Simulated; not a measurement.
# Optical spectrum of TiO2 (model structure), level by level, part 2 of 2

How far do the settings move the optical read-outs of TiO2 (model structure)? The structure is a model built here, which may or may not match a known phase.

DFT, PBE, plane-wave PAW, default files, scalar-relativistic, independent-particle optical response without local fields.

So far. Step 4 (Functional PBEsol): The static polarisability goes from 2.30 to 2.33 Å, the least direct gap goes from 2.89 to 2.87 eV, the onset goes from 2.89 to 2.87 eV and the strongest peak goes from 7.16 to 7.21 eV, at about the same cost. Step 5 (Sum at the mesh points, 18×18×1): The static polarisability stays at 2.30 Å and the least direct gap stays at 2.89 eV, in 62 % of the base run's time.

### Step 7. Line width, 0.3 eV

Only the lines' width or shape changes, not the transitions.

The input, input.yaml:

```yaml
crystal:
  lattice:
    - [2.9892020746, -6.66518e-05, 0.0]
    - [1.4946573733, 2.5886924081, 0.0]
    - [0.0, 0.0, 16.93]
  atoms:
    - { symbol: Ti, position: [-0.0003509873, -0.0003509873, 0.500001975] }
    - { symbol: O, position: [0.3329245625, 0.3329245625, 0.5570009524] }
    - { symbol: O, position: [0.6662518248, 0.6662518248, 0.4429990476] }
kpoints:
  mp_grid: { grid: [10, 10, 1] }
scf:
  occupations: { method: fixed }
hamiltonian:
  xc: pbe
  pseudopotentials: { kind: paw }
output:
  optics:
    e_range: [0, 12]
    de: 0.05
    sigma: 0.3
    nscf_kmesh: { grid: [18, 18, 1] }
    bands: { spectra_wanted_up_to: 12 }
```

The run is started by

```sh
> dft run input.yaml --threads 4 --pin off --max-ram 8192MiB --backend cpu --events-out ev --progress --plain --runs-dir out
```

Numbers of over 12 decimals in the logs are rounded to 6 here.

Output:

```text
[...]
Crystal: 3 atoms, lattice volume = 131.008 Å³
Basis set: ecut = 420 eV, 2481 PW (Γ)
Bands: 16, of which v1, the nominal top of the filled ones, is band 12 counted from 1 (11 counted from 0)
[...]
k-points: 31 of 100 (time reversal used)
[...]
SCF 1 converged in 11 iterations: F = -3638.318366 eV  dr2 = 3.07e-12
[...]
SCF converged after 11 iterations
Free energy (F): -3638.318366 eV
[...]
Fermi energy:    -4.307969 eV
[...]
(head of the table of spectra)
# eps_inf(xx yy zz) = 2.711847 2.711859 1.910488
# eps_inf_bands = all
# eps_inf_summed_bands(xx yy zz) = 2.636471 2.636494 1.803521
# eps_inf_completed(xx yy zz) = 2.711847 2.711859 1.910488
# k_sum = mesh_cells
# eps2_relative_error = 0.0050
# eps_inf_relative_error = 0.0043
# f_sum_n_eff(xx yy zz) = 10.516068 10.516106 8.838044 of n_electrons = 24.000000
# f_sum_n_eff_momentum_only(xx yy zz) = 8.906757 8.906777 7.594386
# n_bands = 28
# n_bands_set_by = photon_energy
# valid_up_to_ev = 16.164939
# evaluated_top_ev = 78.900000
# all_electron_strengths = true
# band_completion = completed
# lanczos_steps = 13
# wanted_up_to_ev = 12.000000
# change_inside_cells = 0.0036 (estimated)
```

It took 16 s on 4 threads of Intel Xeon Platinum 8488C (Sapphire Rapids), shared host; peak memory 0.95 GiB.

Numbers from this step:

* static polarisability along x: 2.306 Å
* onset (0.5 % absorbance, or the direct gap if higher): 2.891 eV
* strongest absorbance peak: 7.070 eV
* peak absorbance: 16.09 %
* bands summed: 28
* spectra valid up to: 16.16 eV
* program's estimate of the k-sum error in Im epsilon: 0.5 %
* electrons in the f-sum: 10.52

The absorbance of the free sheet has structure finer than the step of the table below, so its rows give means over 0.25 eV, whole bins alone (the curve runs from 0 to 12 eV). Peaks (eV: height): base run 3.700: 7.13, 4.400: 12.9, 5.500: 9.51, 6.050: 16.6, 7.150: 18.1, 7.950: 15.8, 9.750: 8.30; line width, 0.3 eV 4.450: 9.81, 7.050: 16.1.

The runs together. Table of absorbance of the free sheet by photon energy; means over each step:

```csv
photon energy (eV),base run (%),"line width, 0.3 eV (%)"
2.00,0,9.7e-5
2.25,0,0.00631
2.50,5.8e-5,0.127
2.75,0.299,0.884
3.00,2.81,2.66
3.25,5.06,4.57
3.50,5.75,5.69
3.75,6.38,5.87
4.00,4.60,6.31
4.25,9.57,8.62
4.50,10.8,9.51
4.75,6.81,8.03
5.00,7.64,7.17
5.25,5.91,6.95
5.50,8.35,7.09
5.75,4.81,7.84
6.00,12.9,11.0
6.25,12.9,13.0
6.50,13.1,13.3
6.75,13.8,14.4
7.00,16.9,15.8
7.25,16.3,14.9
7.50,9.90,11.8
7.75,9.67,10.8
8.00,13.5,10.5
8.25,5.02,7.21
8.50,4.28,5.07
8.75,5.77,4.96
9.00,4.02,4.35
9.25,3.45,3.77
9.50,3.64,4.38
9.75,6.76,4.93
10.00,2.85,3.50
10.25,1.53,1.95
10.50,1.39,1.42
10.75,1.25,1.27
11.00,1.13,1.16
11.25,1.07,1.08
11.50,1.06,1.06
11.75,1.06,1.06
```

The static polarisability hardly moves (2.303 to 2.306 Å), the least direct gap stays at 2.89 eV, the onset stays at 2.89 eV and the strongest peak goes from 7.16 to 7.07 eV, at about the same cost.

### Step 8. Open boundary along the normal

A sheet's results per area should not hang on the cell's height; this step tests that.

input.yaml: that of step 7 with these lines changed.

```diff
@@ -9,2 +9,3 @@
     - { symbol: O, position: [0.6662518248, 0.6662518248, 0.4429990476] }
+  periodic: [true, true, false]
 kpoints:
@@ -20,3 +21,3 @@
     de: 0.05
-    sigma: 0.3
+    sigma: 0.1
     nscf_kmesh: { grid: [18, 18, 1] }
```

Output:

```text
[...]
Crystal: 3 atoms, lattice volume = 214.040 Å³
Basis set: ecut = 420 eV, 4053 PW (Γ)
Bands: 16, of which v1, the nominal top of the filled ones, is band 12 counted from 1 (11 counted from 0)
[...]
k-points: 31 of 100 (time reversal used)
[...]
SCF 1 converged in 12 iterations: F = -3638.318392 eV  dr2 = 3.85e-12
[...]
SCF converged after 12 iterations
Free energy (F): -3638.318392 eV
[...]
Fermi energy:    -8.301118 eV
[...]
(head of the table of spectra)
# eps_inf(xx yy zz) = 2.046242 2.046256 1.556592
# eps_inf_bands = all
# eps_inf_summed_bands(xx yy zz) = 1.989290 1.989303 1.483267
# eps_inf_completed(xx yy zz) = 2.046242 2.046256 1.556592
# k_sum = mesh_cells
# eps2_relative_error = 0.0010
# eps_inf_relative_error = 0.0045
# f_sum_n_eff(xx yy zz) = 9.786336 9.786384 8.316199 of n_electrons = 24.000000
# f_sum_n_eff_momentum_only(xx yy zz) = 8.270551 8.270580 7.129446
# n_bands = 29
# n_bands_set_by = photon_energy
# valid_up_to_ev = 14.755774
# evaluated_top_ev = 73.800000
# all_electron_strengths = true
# band_completion = completed
# lanczos_steps = 12
# wanted_up_to_ev = 12.000000
# change_inside_cells = 0.0027 (estimated)
```

Run time: 28 s. Hardware: 4 threads; peak memory 1.2 GiB.

Numbers from this step:

```
static polarisability along x                       : 2.303 Å
strongest absorbance peak                           : 7.161 eV
peak absorbance                                     : 18.14 %
bands summed                                        : 29
spectra valid up to                                 : 14.76 eV
program's estimate of the k-sum error in Im epsilon : 0.1 %
electrons in the f-sum                              : 9.786
```

The absorbance of the free sheet has structure finer than the step of the table below, so its rows give means over 0.25 eV, whole bins alone (the curve runs from 0 to 12 eV). Peaks (eV: height): base run 3.700: 7.13, 4.400: 12.9, 5.500: 9.51, 6.050: 16.6, 7.150: 18.1, 7.950: 15.8, 9.750: 8.30; open boundary along the normal 3.700: 7.13, 4.400: 12.9, 5.500: 9.51, 6.050: 16.6, 7.150: 18.1, 7.950: 15.8, 9.750: 8.38.

The runs together. Table of absorbance of the free sheet by photon energy; means over each step:

```csv
photon energy (eV),base run (%),open boundary along the normal (%)
2.50,5.8e-5,5.8e-5
2.75,0.299,0.299
3.00,2.81,2.81
3.25,5.06,5.06
3.50,5.75,5.75
3.75,6.38,6.38
4.00,4.60,4.60
4.25,9.57,9.57
4.50,10.8,10.8
4.75,6.81,6.81
5.00,7.64,7.64
5.25,5.91,5.91
5.50,8.35,8.35
5.75,4.81,4.81
6.00,12.9,12.9
6.25,12.9,12.9
6.50,13.1,13.1
6.75,13.8,13.8
7.00,16.9,16.9
7.25,16.3,16.3
7.50,9.90,9.89
7.75,9.67,9.68
8.00,13.5,13.5
8.25,5.02,5.05
8.50,4.28,4.29
8.75,5.77,5.72
9.00,4.02,3.94
9.25,3.45,3.38
9.50,3.64,3.59
9.75,6.76,6.86
10.00,2.85,3.20
10.25,1.53,1.84
10.50,1.39,1.13
10.75,1.25,0.818
11.00,1.13,0.831
11.25,1.07,1.12
11.50,1.06,1.15
11.75,1.06,1.14
```

The static polarisability stays at 2.30 Å, the least direct gap stays at 2.89 eV, the onset stays at 2.89 eV and the strongest peak stays at 7.16 eV, at 1.7 times the base run's time.

### Step 9. The ladder

Missteps, static runs and runs along another axis are left out of this table.

Times are for 4 threads of Intel Xeon Platinum 8488C (Sapphire Rapids), shared host. The series side by side:

```csv
no.,run,static polarisability along x (Å),least direct gap on the mesh (eV),time,memory (GiB)
1,spectrum,2.303,2.891,17 s,0.95
2,functional PBEsol,2.334,2.865,17 s,0.95
3,"sum at the mesh points, 18×18×1 (k not converged)",2.302,2.891,11 s,0.76
4,"line width, 0.3 eV",2.306,2.891,16 s,0.95
5,open boundary along the normal,2.303,2.891,28 s,1.2
```

### Step 10. What came out

| Item | Value |
| --- | --- |
| static polarisability along x | 2.30 Å |
| onset (0.5 % absorbance, or the direct gap if higher) | 2.89 eV |
| strongest absorbance peak | 7.16 eV |
| peak absorbance | 18.1 % |

In words: The static polarisability, missteps apart, moves most in “functional PBEsol” (+1 %). It changes by under 1 % in “line width, 0.3 eV”, “sum at the mesh points, 18×18×1” and “open boundary along the normal”. Lines 0.1 eV wide carry a tail of absorption under the direct gap, past the threshold already at 2.82 eV. Excitons and phonon-assisted transitions are missing, and so are local fields; PBE gaps are as a rule too small, which pulls the onset down and the polarisability up. In the base run ε includes the program's bounded estimate of what the bands above those summed add. In the base run the cell is 16.9 Å high, and the in-plane polarisability is (ε − 1) times that height over 4π; a run in another cell uses its own height.

[Logs are printed without paths, hosts, clocks, repeated set-up lines and the standing remarks that a program may print on its own settings, such as how far it seeks lower states.]

[Hosts, paths, dates, database ids (printed as entryN), source tags and the programs' standing remarks are cut or masked in the printed files.]
